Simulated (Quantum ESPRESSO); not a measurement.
# YFe2Si2: parallel and opposed starts, part 2 of 2

Aim: find out which collinear order of YFe2Si2 costs least.

Quantum ESPRESSO 7.5; LDA; plane waves with GBRV 1.5 LDA potentials, no spin-orbit coupling.

So far: The structure; Start 1: ferro ++.

## Step 3: Start 2: antiferro q=(0,1/2,0) +−+−

The cell is doubled to 10 atoms to hold this order. The wavevector q is in fractions of the reciprocal vectors of the crystal's primitive cell, as the cells of these inputs are built from it; moments change sign between cells as cos(2π q·R).

Contents of pw.in:

```
&CONTROL
  calculation = 'scf'
  prefix = 'pwscf'
  outdir = './tmp'
  pseudo_dir = './pseudo'
  disk_io = 'nowf'
/
&SYSTEM
  ibrav = 0
  celldm(1) = 8
  nat = 10
  ntyp = 4
  ecutwfc = 40
  ecutrho = 280
  nbnd = 66
  occupations = 'smearing'
  smearing = 'fd'
  degauss = 0.00734986
  nspin = 2
  starting_magnetization(1) = 0
  starting_magnetization(2) = 0.175
  starting_magnetization(3) = -0.175
  starting_magnetization(4) = 0
/
&ELECTRONS
  conv_thr = 2d-08
  electron_maxstep = 150
  mixing_beta = 0.3
/
ATOMIC_SPECIES
Y      88.9058 y_lda_v1.4.uspp.F.UPF
Fe1    55.8450 fe_lda_v1.5.uspp.F.UPF
Fe2    55.8450 fe_lda_v1.5.uspp.F.UPF
Si     28.0850 si_lda_v1.uspp.F.UPF
CELL_PARAMETERS alat
  -0.4633372241817    0.4633372241817    1.1752915416344
   0.9266744483634   -0.9266744483634    2.3505830832689
   0.4633372241817    0.4633372241817   -1.1752915416344
ATOMIC_POSITIONS crystal
Y       0.0000000000    0.0000000000    0.0000000000
Y       0.0000000000    0.5000000000    0.0000000000
Fe1     0.7500000000    0.1250000000    0.5000000000
Fe2     0.7500000000    0.6250000000    0.5000000000
Fe1     0.2500000000    0.3750000000    0.5000000000
Fe2     0.2500000000    0.8750000000    0.5000000000
Si      0.6373464200    0.3186732100    0.0000000000
Si      0.6373464200    0.8186732100    0.0000000000
Si      0.3626535800    0.1813267900    0.0000000000
Si      0.3626535800    0.6813267900    0.0000000000
K_POINTS automatic
10 5 10 0 0 0
```

The run is started by

```bash
> OMP_NUM_THREADS=1 mpirun -n 4 pw.x -nk 4 -in pw.in > pw.out
```

Log:

```text
[banner, memory and clock lines left out]
Program PWSCF v.7.5 starts

     Message from routine setup:
     using ibrav=0 with symmetry is DISCOURAGED, use correct ibrav instead

     bravais-lattice index     =            0
     lattice parameter (alat)  =       8.0000  a.u.
     unit-cell volume          =    1033.4749 (a.u.)^3
     number of atoms/cell      =           10
     number of atomic types    =            4
     number of electrons       =       102.00
     number of Kohn-Sham states=           66
     kinetic-energy cutoff     =      40.0000  Ry
     charge density cutoff     =     280.0000  Ry
     scf convergence threshold =      2.0E-08
     mixing beta               =       0.3000
     number of iterations used =            8  plain     mixing
     Exchange-correlation= SLA  PZ   NOGX NOGC
                           (   1   1   0   0   0   0   0)

     celldm(1)=   8.000000  celldm(2)=   0.000000  celldm(3)=   0.000000
     celldm(4)=   0.000000  celldm(5)=   0.000000  celldm(6)=   0.000000

     crystal axes: (cart. coord. in units of alat)
               a(1) = (  -0.463337   0.463337   1.175292 )
               a(2) = (   0.926674  -0.926674   2.350583 )
               a(3) = (   0.463337   0.463337  -1.175292 )

     reciprocal axes: (cart. coord. in units 2 pi/alat)
               b(1) = ( -0.000000  1.079128  0.425426 )
               b(2) = (  0.539564 -0.000000  0.212713 )
               b(3) = (  1.079128  1.079128  0.000000 )

     PseudoPot. # 1 for Y  read from file:
     y_lda_v1.4.uspp.F.UPF
     Pseudo is Ultrasoft + core correction, Zval = 11.0

     PseudoPot. # 2 for Fe read from file:
     fe_lda_v1.5.uspp.F.UPF
     Pseudo is Ultrasoft + core correction, Zval = 16.0

     PseudoPot. # 3 for Fe read from file:
     fe_lda_v1.5.uspp.F.UPF
     Pseudo is Ultrasoft + core correction, Zval = 16.0

     PseudoPot. # 4 for Si read from file:
     si_lda_v1.uspp.F.UPF
     Pseudo is Ultrasoft + core correction, Zval =  4.0

     atomic species   valence    mass     pseudopotential
     Y                11.00    88.90580     Y ( 1.00)
     Fe1              16.00    55.84500     Fe( 1.00)
     Fe2              16.00    55.84500     Fe( 1.00)
     Si                4.00    28.08500     Si( 1.00)

     Starting magnetic structure
     atomic species   magnetization
     Y               0.000
     Fe1             0.175
     Fe2            -0.175
     Si              0.000

      4 Sym. Ops., with inversion, found ( 2 have fractional translation)

   Cartesian axes

     site n.     atom                  positions (alat units)
         1        Y      tau(   1) = (   0.0000000   0.0000000   0.0000000  )
         2        Y      tau(   2) = (   0.4633372  -0.4633372   1.1752915  )
         3        Fe1    tau(   3) = (   0.0000000   0.4633372   0.5876458  )
         4        Fe2    tau(   4) = (   0.4633372   0.0000000   1.7629373  )
         5        Fe1    tau(   5) = (   0.4633372   0.0000000   0.5876458  )
         6        Fe2    tau(   6) = (   0.9266744  -0.4633372   1.7629373  )
         7        Si     tau(   7) = (  -0.0000000  -0.0000000   1.4981357  )
         8        Si     tau(   8) = (   0.4633372  -0.4633372   2.6734273  )
         9        Si     tau(   9) = (   0.0000000   0.0000000   0.8524474  )
        10        Si     tau(  10) = (   0.4633372  -0.4633372   2.0277389  )

     number of k points=   141  Fermi-Dirac smearing, width (Ry)=  0.0073

     Number of k-points >= 100: set verbosity='high' to print them.

     Dense  grid:    81695 G-vectors     FFT dimensions: (  60, 120,  60)

     Smooth grid:    35383 G-vectors     FFT dimensions: (  45,  90,  45)

     Check: negative core charge=   -0.000024
     Generating pointlists ...
     new r_m :   0.3013 (alat units)  2.4106 (a.u.) for type    1
     new r_m :   0.2201 (alat units)  1.7611 (a.u.) for type    2
     new r_m :   0.2201 (alat units)  1.7611 (a.u.) for type    3
     new r_m :   0.2201 (alat units)  1.7611 (a.u.) for type    4

     Initial potential from superposition of free atoms

     starting charge      97.9900, renormalised to     102.0000
     Starting wfcs are   94 randomized atomic wfcs

     Self-consistent Calculation

     iteration #  1     ecut=    40.00 Ry     beta= 0.30
     Davidson diagonalization with overlap
     ethr =  1.00E-02,  avg # of iterations =  2.6

     total energy              =   -1225.73611111 Ry
     estimated scf accuracy    <       2.53343212 Ry

     total magnetization       =    -0.00 Bohr mag/cell
     absolute magnetization    =     6.35 Bohr mag/cell

     iteration #  2     ecut=    40.00 Ry     beta= 0.30
     Davidson diagonalization with overlap
     ethr =  2.48E-03,  avg # of iterations =  2.0

     total energy              =   -1225.80312357 Ry
     estimated scf accuracy    <       0.41912038 Ry

     total magnetization       =     0.00 Bohr mag/cell
     absolute magnetization    =     6.28 Bohr mag/cell

     [... further iterations left out ...]

     iteration # 19     ecut=    40.00 Ry     beta= 0.30
     Davidson diagonalization with overlap
     ethr =  1.70E-10,  avg # of iterations =  3.9

     total energy              =   -1225.96529202 Ry
     estimated scf accuracy    <       0.00000005 Ry

     total magnetization       =    -0.00 Bohr mag/cell
     absolute magnetization    =     0.00 Bohr mag/cell

     iteration # 20     ecut=    40.00 Ry     beta= 0.30
     Davidson diagonalization with overlap
     ethr =  5.29E-11,  avg # of iterations =  2.0

     Magnetic moment per site  (integrated on atomic sphere of radius R)
     atom   1 (R=0.301)  charge=  8.9058  magn=  0.0000
     atom   2 (R=0.301)  charge=  8.9058  magn=  0.0000
     atom   3 (R=0.220)  charge= 14.0586  magn= -0.0008
     atom   4 (R=0.220)  charge= 14.0586  magn= -0.0009
     atom   5 (R=0.220)  charge= 14.0586  magn= -0.0008
     atom   6 (R=0.220)  charge= 14.0586  magn= -0.0009
     atom   7 (R=0.220)  charge=  1.7044  magn=  0.0000
     atom   8 (R=0.220)  charge=  1.7045  magn=  0.0000
     atom   9 (R=0.220)  charge=  1.7044  magn=  0.0000
     atom  10 (R=0.220)  charge=  1.7045  magn=  0.0000

     End of self-consistent calculation

     Number of k-points >= 100: set verbosity='high' to print the bands.

     the Fermi energy is    12.7845 ev

!    total energy              =   -1225.96529204 Ry
     estimated scf accuracy    <          3.4E-09 Ry
     smearing contrib. (-TS)   =      -0.02313457 Ry
     internal energy E=F+TS    =   -1225.94215747 Ry

     The total energy is F=E-TS. E is the sum of the following terms:
     one-electron contribution =    -778.56954655 Ry
     hartree contribution      =     435.76678969 Ry
     xc contribution           =    -187.65972417 Ry
     ewald contribution        =    -695.47967645 Ry

     total magnetization       =    -0.00 Bohr mag/cell
     absolute magnetization    =     0.00 Bohr mag/cell

     convergence has been achieved in  20 iterations
```

Wall time 13 min (4 MPI ranks of Intel Xeon 6975P-C (Granite Rapids), shared host); peak memory 2.1 GiB.

Spin moment in the atom's sphere by atom:

```
atom  spin moment in the atom's sphere (μB)
  Y1                                 0.0000
  Y2                                 0.0000
 Fe3                                -0.0008
 Fe4                                -0.0009
 Fe5                                -0.0008
 Fe6                                -0.0009
 Si7                                 0.0000
 Si8                                 0.0000
 Si9                                 0.0000
Si10                                 0.0000
```

Read from the output:

| Item | Value |
| --- | --- |
| smearing term TS | 0.3148 eV |
| magnetization | 0 μB |
| absolute magnetization | 0 μB |
| final state | non-magnetic |

Valence density in the ab plane at fractional z = 0.000, with atoms of Y and Si within 0.2 Å of it. It is the smooth field of the valence electrons, not physical close to the nuclei.

Ten even steps from '_' (0.1 e/Å³) to '@' (2.9 e/Å³), each cell a mean:
```
**@@##..____________________==@@
**##++..________..____________::
________________..______________
____________________..__________
____________________==____..____
______..__________________..____
____....________________________
__________::==__________________
________________________________
____________......________..::::
##--______________________--@@@@
==@@--____________________--@@++
**@@##..____________________==@@
**##++..________..____________::
________________..______________
____________________..__________
____________________==____..____
______..__________________..____
____....________________________
__________::==__________________
________________________________
____________......________..::::
##--______________________--@@@@
==@@--____________________--@@++
```
Columns run along a (5.7 Å), rows up along b (11.4 Å). Atoms in or near the plane, at fractional coordinates: Y at (0.00, 0.00), Y at (0.00, 0.50), Si at (0.64, 0.32), Si at (0.64, 0.82), Si at (0.36, 0.18), Si at (0.36, 0.68).

## Step 4: Run 3 (antiferro q=(1/2,1/2,1/2) +−+−)

The cell is doubled to 10 atoms to hold this order.

Contents of pw.in:

```
&CONTROL
  calculation = 'scf'
  prefix = 'pwscf'
  outdir = './tmp'
  pseudo_dir = './pseudo'
  disk_io = 'nowf'
/
&SYSTEM
  ibrav = 0
  celldm(1) = 8
  nat = 10
  ntyp = 4
  ecutwfc = 40
  ecutrho = 280
  nbnd = 66
  occupations = 'smearing'
  smearing = 'fd'
  degauss = 0.00734986
  nspin = 2
  starting_magnetization(1) = 0
  starting_magnetization(2) = 0.175
  starting_magnetization(3) = -0.175
  starting_magnetization(4) = 0
/
&ELECTRONS
  conv_thr = 2d-08
  electron_maxstep = 150
  mixing_beta = 0.3
/
ATOMIC_SPECIES
Y      88.9058 y_lda_v1.4.uspp.F.UPF
Fe1    55.8450 fe_lda_v1.5.uspp.F.UPF
Fe2    55.8450 fe_lda_v1.5.uspp.F.UPF
Si     28.0850 si_lda_v1.uspp.F.UPF
CELL_PARAMETERS alat
  -0.9266744483634    0.9266744483634    2.3505830832689
   0.0000000000000    0.0000000000000    2.3505830832689
   0.0000000000000    0.9266744483634    0.0000000000000
ATOMIC_POSITIONS crystal
Y       0.0000000000    0.0000000000    0.0000000000
Y       0.5000000000    0.0000000000    0.0000000000
Fe1     0.0000000000    0.2500000000    0.5000000000
Fe2     0.5000000000    0.2500000000    0.5000000000
Fe1     0.5000000000    0.7500000000    0.5000000000
Fe2     0.0000000000    0.7500000000    0.5000000000
Si      0.0000000000    0.6373464200    0.0000000000
Si      0.5000000000    0.6373464200    0.0000000000
Si      0.0000000000    0.3626535800    0.0000000000
Si      0.5000000000    0.3626535800    0.0000000000
K_POINTS automatic
5 10 10 0 0 0
```

Log:

```text
     [... lines left out ...]
Program PWSCF v.7.5 starts
     [... lines left out ...]
     number of atoms/cell      =           10
     [... lines left out ...]
     number of electrons       =       102.00
     number of Kohn-Sham states=           66
     kinetic-energy cutoff     =      40.0000  Ry
     charge density cutoff     =     280.0000  Ry
     scf convergence threshold =      2.0E-08
     [... lines left out ...]
     16 Sym. Ops., with inversion, found ( 8 have fractional translation)
     [... lines left out ...]
     number of k points=    63  Fermi-Dirac smearing, width (Ry)=  0.0073
     [... lines left out ...]
     iteration # 27     ecut=    40.00 Ry     beta= 0.30
     [... lines left out ...]
     Magnetic moment per site  (integrated on atomic sphere of radius R)
     atom   1 (R=0.301)  charge=  8.9058  magn= -0.0000
     atom   2 (R=0.301)  charge=  8.9058  magn= -0.0000
     atom   3 (R=0.220)  charge= 14.0581  magn=  0.0011
     atom   4 (R=0.220)  charge= 14.0581  magn=  0.0006
     atom   5 (R=0.220)  charge= 14.0581  magn=  0.0011
     atom   6 (R=0.220)  charge= 14.0581  magn=  0.0006
     atom   7 (R=0.220)  charge=  1.7047  magn= -0.0000
     atom   8 (R=0.220)  charge=  1.7047  magn= -0.0000
     atom   9 (R=0.220)  charge=  1.7047  magn= -0.0000
     atom  10 (R=0.220)  charge=  1.7047  magn= -0.0000
     [... lines left out ...]
     the Fermi energy is    12.7846 ev
!    total energy              =   -1225.96529255 Ry
     estimated scf accuracy    <          8.7E-10 Ry
     smearing contrib. (-TS)   =      -0.02313464 Ry
     [... lines left out ...]
     total magnetization       =     0.00 Bohr mag/cell
     absolute magnetization    =     0.00 Bohr mag/cell
     convergence has been achieved in  27 iterations
```

Elapsed: 9 min, on 4 MPI ranks; peak memory 1.4 GiB.

Spin moment in the atom's sphere by atom:

```
atom  spin moment in the atom's sphere (μB)
  Y1                                 0.0000
  Y2                                 0.0000
 Fe3                                 0.0011
 Fe4                                 0.0006
 Fe5                                 0.0011
 Fe6                                 0.0006
 Si7                                 0.0000
 Si8                                 0.0000
 Si9                                 0.0000
Si10                                 0.0000
```

This step gave:

```
smearing term TS       : 0.3148 eV
magnetization          : 0 μB
absolute magnetization : 0 μB
final state            : non-magnetic
```

## Step 5: Run 4, typed as no spin polarisation

Contents of pw.in:

```
&CONTROL
  calculation = 'scf'
  prefix = 'pwscf'
  outdir = './tmp'
  pseudo_dir = './pseudo'
  disk_io = 'nowf'
/
&SYSTEM
  ibrav = 0
  celldm(1) = 8
  nat = 5
  ntyp = 3
  ecutwfc = 40
  ecutrho = 280
  nbnd = 35
  occupations = 'smearing'
  smearing = 'fd'
  degauss = 0.00734986
/
&ELECTRONS
  conv_thr = 1d-08
  electron_maxstep = 150
  mixing_beta = 0.3
/
ATOMIC_SPECIES
Y      88.9058 y_lda_v1.4.uspp.F.UPF
Fe     55.8450 fe_lda_v1.5.uspp.F.UPF
Si     28.0850 si_lda_v1.uspp.F.UPF
CELL_PARAMETERS alat
  -0.4633372241817    0.4633372241817    1.1752915416344
   0.4633372241817   -0.4633372241817    1.1752915416344
   0.4633372241817    0.4633372241817   -1.1752915416344
ATOMIC_POSITIONS crystal
Y       0.0000000000    0.0000000000    0.0000000000
Fe      0.7500000000    0.2500000000    0.5000000000
Fe      0.2500000000    0.7500000000    0.5000000000
Si      0.6373464200    0.6373464200    0.0000000000
Si      0.3626535800    0.3626535800    0.0000000000
K_POINTS automatic
10 10 10 0 0 0
```

Log:

```text
     [... lines left out ...]
Program PWSCF v.7.5 starts
     [... lines left out ...]
     number of atoms/cell      =            5
     [... lines left out ...]
     number of electrons       =        51.00
     number of Kohn-Sham states=           35
     kinetic-energy cutoff     =      40.0000  Ry
     charge density cutoff     =     280.0000  Ry
     scf convergence threshold =      1.0E-08
     [... lines left out ...]
     16 Sym. Ops., with inversion, found
     [... lines left out ...]
     number of k points=   102  Fermi-Dirac smearing, width (Ry)=  0.0073
     [... lines left out ...]
     iteration # 12     ecut=    40.00 Ry     beta= 0.30
     [... lines left out ...]
     the Fermi energy is    12.7845 ev
!    total energy              =    -612.98264602 Ry
     estimated scf accuracy    <          3.8E-09 Ry
     smearing contrib. (-TS)   =      -0.01156728 Ry
     [... lines left out ...]
     convergence has been achieved in  12 iterations
```

Wall time 40 s (4 MPI ranks); peak memory 0.56 GiB.

This step gave:

| Property | Result |
| --- | --- |
| smearing term TS | 0.1574 eV |
| final state | non-magnetic (no spin polarisation) |

## Step 6: Ranking

An order is kept where moments of 0.15 μB or more survive with the typed signs; meshes match where a doubled cell samples the same k points as the first cell.

Orders:

```csv
start,final state,typed order kept,energy over the lowest (meV a seeded atom),largest site moment (μB),net moment (μB a cell of the first run),mesh matched,CPU time (s)
ferro ++,non-magnetic,no,0.005756,6.90e-4,0.001261,yes,495.2
"antiferro q=(0,1/2,0) +-+-",non-magnetic,no,0.00174,9.49e-4,0.001659,yes,3185
"antiferro q=(1/2,1/2,1/2) +-+-",non-magnetic,no,0,0.001131,0.001647,yes,2163
no spin polarisation,non-magnetic,-,0.001743,0,0,yes,161
```

## Step 7: Results

```
lowest state found  : non-magnetic (from ferro ++, antiferro q=(0,1/2,0) +-+-, antiferro q=(1/2,1/2,1/2) +-+- and no spin polarisation)
largest site moment : 0.00113 μB
```

In words: The lowest state carries no moment, and no start kept one. Only these 4 starts were compared; other wavevectors, canted and longer-period orders were not. Energies are free energies at an electronic temperature of 1160 K, which lowers moments and differences where the moments are itinerant.

[Logs and program files are shortened in this print: banners, set-up blocks, solver, clock and traceback lines can be left out without a mark of their own.]

[Logs are printed without paths, hosts, clocks, repeated set-up lines and the standing remarks that a program may print on its own settings, such as how far it seeks lower states.]

[Hosts, paths, dates, database ids (printed as entryN), source tags and the programs' standing remarks are cut or masked in the printed files.]

[Where a cell is said to come from a database of computed structures, the database is the Materials Project.]
